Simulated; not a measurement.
# The complex V_Al-H4 in AlP (F-43m) at charge 0, part 2 of 3

Aim: the structure, spin and electronic states of V_Al-H4 in AlP (F-43m) with charge 0. The model is a cell of 64 host atoms with 1 Al taken out and 4 H put in.

Plane-wave PAW DFT, PBE; relaxation and single points of a defect supercell.

So far. Step 2 (Geometry, PBE): Neighbours of the added atoms: H64: P8 1.42, H66 1.98, H65 1.99 Å; H65: P31 1.42, H66 1.99, H64 1.99 Å; H66: P46 1.42, H64 1.98, H65 1.99 Å; H67: P53 1.42, H65 2.02, H64 2.02 Å.

## 3. Single point on the relaxed structure

Level of this step: plane-wave PAW DFT, PBE; single point of a neutral defect supercell on the structure relaxed with PBE.

The relaxed structure is kept and the sampling changed to a 2×2×2 shifted mesh. This run also reports how far each state near the gap is spread, and the spin density at the nuclei.

The sampling is now a 2×2×2 shifted mesh.

The input, q0_M1.point/input.yaml:

```yaml
crystal:
  checkpoint: "../q0_M1.relax_smeared.run"
  host: checkpoint
basis:
  ecutwfc: 420
  xc_grid: 2
hamiltonian:
  xc: pbe
kpoints:
  mp_grid: { grid: [2, 2, 2], shift: [0.5, 0.5, 0.5] }
magnetization:
  spin_polarized: true
  initial_magnetization: 1
  spin_locking: { lock_magnetization: hard }
scf:
  occupations: { method: fermi_dirac, width: 0.01 }
  max_iter: 100
output:
  forces: true
  eigenvalues: true
  charged_corrections:
    epsilon: 8.12
    static_epsilon: 10.38
    defect_position: [0.5, 0.5, 0.5]
  eigenstates: { localisation: true }
  populations: true
  efg: {}
  band_densities: [{ bands: [v1, v1] }, { bands: [c1, c1] }]
  write_density: true
  write_potential: true
  volumetric_format: npy
  elf: true
checkpoint:
  read: "../q0_M1.relax_smeared.run"
  write: "../q0_M1.point.run"
  compress: false
  write_wavefunctions: false
  write_every: 100000
```

On the command line:

```console
dft run input.yaml --threads 4 --pin off --max-ram 7536MiB --backend cpu --events-out ev --progress --plain --runs-dir out
```

Numbers of over 12 decimals in the logs are rounded to 6 here.

Output:

```text
[...]
crystal.checkpoint: the structure is that of <dir>, a `relax` run, at its step 6: its result, under pbe at a charge of 0 e; 67 atoms read, 0 with a starting moment; crystal.structure_sha256 for this input is
[...]
Crystal: 67 atoms, lattice volume = 1336.253 Å³
Basis set: ecut = 420 eV, 26001 PW (Γ), exchange–correlation on 150×150×150 points (8 copies of the dense FFT grid, shifted against one another)
Bands: 196, of which v1, the nominal top of the filled ones, is band 129 counted from 1 (128 counted from 0)
Symmetry: 1 space group operations
[...]
k-points: 4 of 8 (time reversal used)
[...]
Stability of the state it starts from, as read at its close in the collinear treatment: not read negative (Ritz values of 1 − χ₀K, real part plus size of imaginary part, from 0.95 to 1.2, by its mixing steps under no symmetry); [...]
Starting moments: Σ|m| = 1 μB on 67 of 67 sites; this step starts from the density that it was given
[...]
iter 1 solved again at ethr=2.77e-5 eV; its pass at ethr=3.10e-3 eV (dr2=7.11e-2 eV) is discarded
[...]
SCF iter   8: F=-40945.320284 eV  HF=-40945.320284 eV  |F-HF|=1.80e-9  |Δ(HF+E_count)|=   3.58e-8  Δρ=2.32e-7 (↑2.32e-7 ↓2.11e-7)  dr2=4.86e-9  dr2_m=6.21e-11  M=1.000 μB ∫|m|=1.080 μB  ethr=1.60e-11  ⟨swp⟩=8.5  Hψ=8105  notcnv=0
SCF 1 converged in 8 iterations: F = -40945.320284 eV  dr2 = 4.86e-9
[...]
SCF converged after 8 iterations
[...]
Magnetization: 1.0000 μB (129.0000 up, 128.0000 down)
Absolute magnetization: 1.0822 μB (∫|ρ↑−ρ↓|, with the PAW one-centre terms)
[...]
Per-site moments (μB) at R_I (Å): [(0.00429897, 0.981555), (0.00402945, 0.978858), (0.00403148, 0.978913), [... 64 left out ...]
Free energy (F): -40945.320284 eV
[...]
Internal energy: -40945.319107 eV  (E = F + TS)
E sigma→0 (E₀):  -40945.319695 eV
Entropy (-TS):   -0.001177 eV (-0.018 meV/atom)
Fermi energy:    6.757623 (↑ 6.759778, ↓ 5.665154) eV
[...]
--- Forces (eV/Å), atoms counted from 1 ---
  atom   1  Al     0.02516967    -0.02528103    -0.02542030
  atom   2  Al     0.03038761     0.02917246     0.01955967
  [... 5 atoms left out ...]
  atom   8  P     -0.02826893    -0.02957361     0.02889500
  [... 3 atoms left out ...]
  atom  12  Al    -0.01542590    -0.04383535     0.01903917
  [... 14 atoms left out ...]
  atom  27  Al    -0.01496890     0.01695025    -0.04204316
  [... 3 atoms left out ...]
  atom  31  P     -0.02616140     0.02765583    -0.02761281
  [... 14 atoms left out ...]
  atom  46  P      0.02574086     0.02373158     0.02403648
  [... 6 atoms left out ...]
  atom  53  P      0.01396410    -0.01391297    -0.01421362
  [... 10 atoms left out ...]
  atom  64  H      0.08374863     0.06879299    -0.08605170
  atom  65  H      0.08292552    -0.08506150     0.06658563
  atom  66  H     -0.06546083    -0.08217740    -0.08292532
  atom  67  H     -0.07699684     0.07451107     0.07683161
  max |Σ_I F_I| component: 5.10e-6 eV/Å
--- PAW observables at the nuclei: V_zz in 10²¹ V/m², potentials from the cell's mean, atoms counted from 1 ---
  [... 14 lines on atoms farther from the defect left out ...]
  atom   8  P  V_zz =    +5.634607   η = 0.0031   by run symmetry: allowed
            electrostatic potential = -1492.555235 V   contact ρ = 16017.431095 e/Å³   contact ρ_s (e/Å³): all electrons +0.017893, valence +0.017399
  [... 6 lines on atoms farther from the defect left out ...]
  atom  12  Al V_zz =    +0.515936   η = 0.6102   by run symmetry: allowed
[...]
atom  27  Al V_zz =    +0.515580   η = 0.6388   by run symmetry: allowed
[...]
atom  31  P  V_zz =    +5.640170   η = 0.0034   by run symmetry: allowed
[...]
atom  46  P  V_zz =    +5.648196   η = 0.0030   by run symmetry: allowed
[...]
atom  53  P  V_zz =    +5.628744   η = 0.0005   by run symmetry: allowed
[...]
atom  64  H  V_zz =    +1.822680   η = 0.0047   by run symmetry: allowed
[...]
atom  65  H  V_zz =    +1.821667   η = 0.0047   by run symmetry: allowed
[...]
atom  66  H  V_zz =    +1.820542   η = 0.0048   by run symmetry: allowed
[...]
atom  67  H  V_zz =    +1.813805   η = 0.0001   by run symmetry: allowed
[...]
--- Band table (eV; the first three rows and the last of 8) ---
[...]
[... further k-points left out ...]
--- Löwdin populations: 67 sites ---
  site symbol       q [e]    m [muB]
     0     Al      2.6098     0.0239
     1     Al      2.6100     0.0230
  [... 5 atoms left out ...]
     7      P      5.1279     0.0029
  [... 3 atoms left out ...]
    11     Al      2.6151     0.0232
  [... 14 atoms left out ...]
    26     Al      2.6150     0.0231
  [... 3 atoms left out ...]
    30      P      5.1279     0.0029
  [... 14 atoms left out ...]
    45      P      5.1280     0.0029
  [... 6 atoms left out ...]
    52      P      5.1451     0.0153
  [... 10 atoms left out ...]
    63      H      0.9935     0.0019
    64      H      0.9936     0.0019
    65      H      0.9937     0.0019
    66      H      0.9962     0.0014
  spilling = 0.008113 (of n_electrons = 257.000000)
--- Band densities, each state counted as filled ---
  window                                       electrons  max residual (eV)  cut levels
  bands: [v1, v1]                    1.000000 + 1.000000             1.3e-4           0
  bands: [c1, c1]                    1.000000 + 1.000000             1.2e-4           2
```

Wall time 2.5 min (4 threads of Arm Neoverse V2, shared host); peak memory 5.1 GiB.

Reading the cycles: dr2 is the Hartree energy of the density residual (eV), the measure of convergence; HF is the Harris–Foulkes estimate of the energy, which meets the free energy F at convergence.

Under PBE at a 2×2×2 shifted mesh the largest force component on this structure is 0.09 eV/Å.

States next to the filling edge at the first k-point, on the run's own zero (eigenstates.tsv). The participation number counts the atoms that a state is spread over, of 67; bands count from 0.

| spin | band | energy (eV) | occupation | participation | largest share on | share |
| --- | --- | --- | --- | --- | --- | --- |
| down | 122 | 3.994 | 1.00 | 48.9 | P24 | 0.04 |
| down | 123 | 4.220 | 1.00 | 41.1 | P39 | 0.06 |
| down | 124 | 4.221 | 1.00 | 39.1 | P13 | 0.07 |
| down | 125 | 4.253 | 1.00 | 42.8 | P45 | 0.04 |
| down | 126 | 4.511 | 1.00 | 48.7 | P7 | 0.03 |
| down | 127 | 4.513 | 1.00 | 48.4 | P5 | 0.04 |
| down | 128 | 6.815 | 0.00 | 63.3 | Al9 | 0.02 |
| down | 129 | 6.854 | 0.00 | 60.7 | Al4 | 0.03 |
| down | 130 | 6.862 | 0.00 | 60.9 | Al2 | 0.02 |
| down | 131 | 7.404 | 0.00 | 55.2 | P8 | 0.05 |
| down | 132 | 7.505 | 0.00 | 58.5 | Al59 | 0.03 |
| up | 123 | 4.214 | 1.00 | 41.1 | P39 | 0.06 |
| up | 124 | 4.215 | 1.00 | 39.0 | P13 | 0.08 |
| up | 125 | 4.247 | 1.00 | 42.9 | P45 | 0.04 |
| up | 126 | 4.505 | 1.00 | 48.8 | P7 | 0.03 |
| up | 127 | 4.508 | 1.00 | 48.4 | P5 | 0.04 |
| up | 128 | 6.718 | 0.99 | 61.0 | Al4 | 0.03 |
| up | 129 | 6.802 | 0.01 | 62.8 | Al17 | 0.02 |
| up | 130 | 6.841 | 0.00 | 60.8 | Al2 | 0.02 |
| up | 131 | 7.362 | 0.00 | 57.3 | P8 | 0.05 |
| up | 132 | 7.456 | 0.00 | 58.3 | Al49 | 0.03 |
| up | 133 | 7.463 | 0.00 | 57.8 | Al59 | 0.03 |

Under PBE at the first k-point of a 2×2×2 shifted mesh, the highest filled state is spin up, spread over 61 of 67 atoms, and the lowest empty one, 0.08 eV above it, is spin up, spread over 63 of 67 atoms.

Löwdin populations of the atoms near the centre, and their excess over far atoms of the same element, which can also hold differences between inequivalent host sites (the log counts sites from 0):

| atom | distance from the centre (Å) | electrons | excess |
| --- | --- | --- | --- |
| H65 | 1.21 | 0.994 | - |
| H64 | 1.22 | 0.994 | - |
| H66 | 1.22 | 0.994 | - |
| H67 | 1.25 | 0.996 | - |
| P31 | 2.63 | 5.128 | -0.210 |
| P8 | 2.63 | 5.128 | -0.210 |
| P46 | 2.64 | 5.128 | -0.210 |
| P53 | 2.67 | 5.145 | -0.193 |

The atoms' spheres hold 0.16 of the 1 μB, none over 0.01 μB.

Isotropic hyperfine couplings from the contact spin densities (Fermi contact term with core polarisation, no dipolar part), the largest:

| atom | isotope | distance from the centre (Å) | contact spin density (e/Å³) | A (MHz) |
| --- | --- | --- | --- | --- |
| P13 | 31P | 7.15 | 0.372 | 99.8 |
| P37 | 31P | 4.58 | 0.356 | 95.6 |
| P21 | 31P | 4.57 | 0.356 | 95.5 |
| P60 | 31P | 4.57 | 0.356 | 95.5 |
| P5 | 31P | 6.02 | 0.331 | 88.9 |
| P29 | 31P | 6.02 | 0.331 | 88.9 |
| P45 | 31P | 6.02 | 0.331 | 88.8 |
| P53 | 31P | 2.67 | 0.256 | 68.6 |
| P56 | 31P | 6.04 | 0.0661 | 17.7 |
| P55 | 31P | 6.03 | 0.0661 | 17.7 |

ELF of down spins in the ac plane at fractional y = 0.500, through the centre, with atoms of Al within 0.45 Å of it. It is the smooth field of the valence electrons, not physical close to the nuclei.

Values, 13 rows by 16 columns, each cell a mean:
```
0.22 0.54 0.31 0.09 0.06 0.23 0.53 0.31 0.22 0.55 0.32 0.09 0.06 0.22 0.52 0.31
0.32 0.57 0.62 0.43 0.33 0.57 0.60 0.40 0.33 0.58 0.60 0.41 0.34 0.59 0.60 0.40
0.06 0.25 0.56 0.30 0.21 0.53 0.32 0.09 0.06 0.24 0.53 0.32 0.20 0.55 0.34 0.09
0.03 0.17 0.44 0.20 0.15 0.44 0.19 0.03 0.02 0.11 0.40 0.23 0.14 0.43 0.26 0.05
0.23 0.49 0.63 0.46 0.37 0.49 0.34 0.15 0.08 0.29 0.44 0.42 0.38 0.63 0.55 0.31
0.31 0.63 0.41 0.14 0.07 0.16 0.53 0.38 0.21 0.58 0.22 0.08 0.10 0.33 0.62 0.43
0.11 0.37 0.20 0.04 0.01 0.03 0.15 0.13 0.09 0.17 0.06 0.01 0.02 0.13 0.38 0.14
0.39 0.67 0.49 0.21 0.12 0.21 0.54 0.38 0.20 0.60 0.27 0.13 0.15 0.40 0.64 0.48
0.16 0.42 0.64 0.49 0.38 0.53 0.28 0.09 0.05 0.22 0.46 0.46 0.38 0.65 0.49 0.21
0.03 0.14 0.39 0.13 0.11 0.37 0.18 0.03 0.02 0.10 0.37 0.17 0.11 0.35 0.22 0.04
0.09 0.32 0.63 0.40 0.29 0.62 0.41 0.14 0.10 0.31 0.59 0.41 0.27 0.65 0.42 0.14
0.37 0.62 0.56 0.33 0.26 0.50 0.64 0.48 0.38 0.63 0.55 0.32 0.27 0.52 0.63 0.47
0.15 0.44 0.24 0.06 0.04 0.17 0.45 0.22 0.15 0.45 0.24 0.05 0.04 0.17 0.44 0.22
```
Columns run along a (11.0 Å), rows up along c (11.0 Å). Atoms in or near the plane, at fractional coordinates: Al at (0.00, 0.00), Al at (0.25, 0.24), Al at (0.00, 0.50), Al at (0.25, 0.75), Al at (0.50, 0.00), Al at (0.76, 0.24), Al at (0.76, 0.75).

ELF in the ac plane at fractional y = 0.500, through the centre, with atoms of Al within 0.45 Å of it. It is the smooth field of the valence electrons, not physical close to the nuclei.

Ten even steps from '_' (0.01) to '@' (0.73), each cell a mean:
```
....++**--..________..--**++....__--**++::..________::==**--__
--**@@%%**==::....::==**%%@@##--==%%@@%%++--..__..::++##@@%%==
==**%%%%%%##++----++##%%%%%%**==++##%%%%##**==--==**##%%%%##++
..--++##@@@@%%++++##@@%%##++--..::==**%%@@@@**==**@@@@%%**==::
____::++##@@++....++%%##==::..____..--++%%%%--..::##%%**--..__
____..::====__......====::__________..--++--__....::++--..____
____..--++**::____--**++::__________..--**++..____==**==::____
__..--++%%@@##====##%%**--..________::==##%%**--++@@@@##==::..
::==**##%%%%**====****++====::____--====++**++==++%%%%%%##++--
==##@@@@##++--....::--==##@@++..::##%%++--::....::==**%%@@%%++
..==%%%%++--..______..::**%%++..::**##==..________::==**%%##::
::__--++--..____________......____....______________..==++::..
__..++**--..__________..::--::__..----::____________::++**--__
--##@@%%**==::..__....--##@@**..::##@@**::..____..::++##@@%%==
==**%%%%%%##++--::--====**##==__..++##++==--::::--**##%%%%##++
..--++##%%@@##++++####**--::..____..--==**##**==**%%@@%%**==::
__..::==##%%**::::**%%**--..________..==##%%==::--##%%**--..__
____..::====........++==::__________..--++==__....::++--..____
____..--++**....__::**++--..________::==**++....__--**==::____
__..--**%%@@##----##@@%%**--..__..::==##%%@@++::==@@@@##++::..
::==**##%%@@##++==##%%%%%%**==::--++##%%%%%%**==**%%@@%%##++--
==##@@%%##**--::::--++##@@@@##==++%%@@%%**==::..::==**%%@@%%++
..==%%##++::..____..::++##%%++..::**%%**==..______..==**%%##::
::__--++--..________..::====__::..::++==::__________..==++::..
```
Columns run along a (11.0 Å), rows up along c (11.0 Å). Atoms in or near the plane, at fractional coordinates: Al at (0.00, 0.00), Al at (0.25, 0.24), Al at (0.00, 0.50), Al at (0.25, 0.75), Al at (0.50, 0.00), Al at (0.76, 0.24), Al at (0.76, 0.75).

Valence density in the ac plane at fractional y = 0.500, through the centre, with atoms of Al within 0.45 Å of it. It is the smooth field of the valence electrons, not physical close to the nuclei.

Ten even steps from '0' (0.02 e/Å³) to '9' (0.22 e/Å³), each cell a mean:
```
3587421000247853378531000135873
7898632112358987799743111246897
6678765444677766677775444577876
2346898778876432235788878997542
0124797557964210113589645986321
0013674225753100002467322675210
0013685336852100001367534785210
1235798778753100012468778986421
3457776555544321123445556787654
7888653222235543355432222467887
5797521000124653455310001246886
2376410000012332233200000125752
3587420000013442343210000135873
7898532111134653355421111246897
6678764333344432234433333567776
2346788766653210012456667887542
0124798668753100001368756885311
0013674225752100001367423674210
0013685236863100012477423685210
1235799669975321124689767997421
3457887667887643456777667888654
7888753223578987788764323467887
5797531111357975688642101246896
2376410000146742257521000125762
```
Columns run along a (11.0 Å), rows up along c (11.0 Å). Atoms in or near the plane, at fractional coordinates: Al at (0.00, 0.00), Al at (0.25, 0.24), Al at (0.00, 0.50), Al at (0.25, 0.75), Al at (0.50, 0.00), Al at (0.76, 0.24), Al at (0.76, 0.75).

(Part 2 of 3 ends here.)

[Logs are printed without paths, hosts, clocks, repeated set-up lines and the standing remarks that a program may print on its own settings, such as how far it seeks lower states.]

[Hosts, paths, dates, database ids (printed as entryN), source tags and the programs' standing remarks are cut or masked in the printed files.]

[A defect's name tells the site on which it was built; relaxed atoms can leave that site.]

[For some hosts the program warned that the k-mesh of the response run may be too coarse for force constants and the static dielectric constant; such warnings are not shown here.]
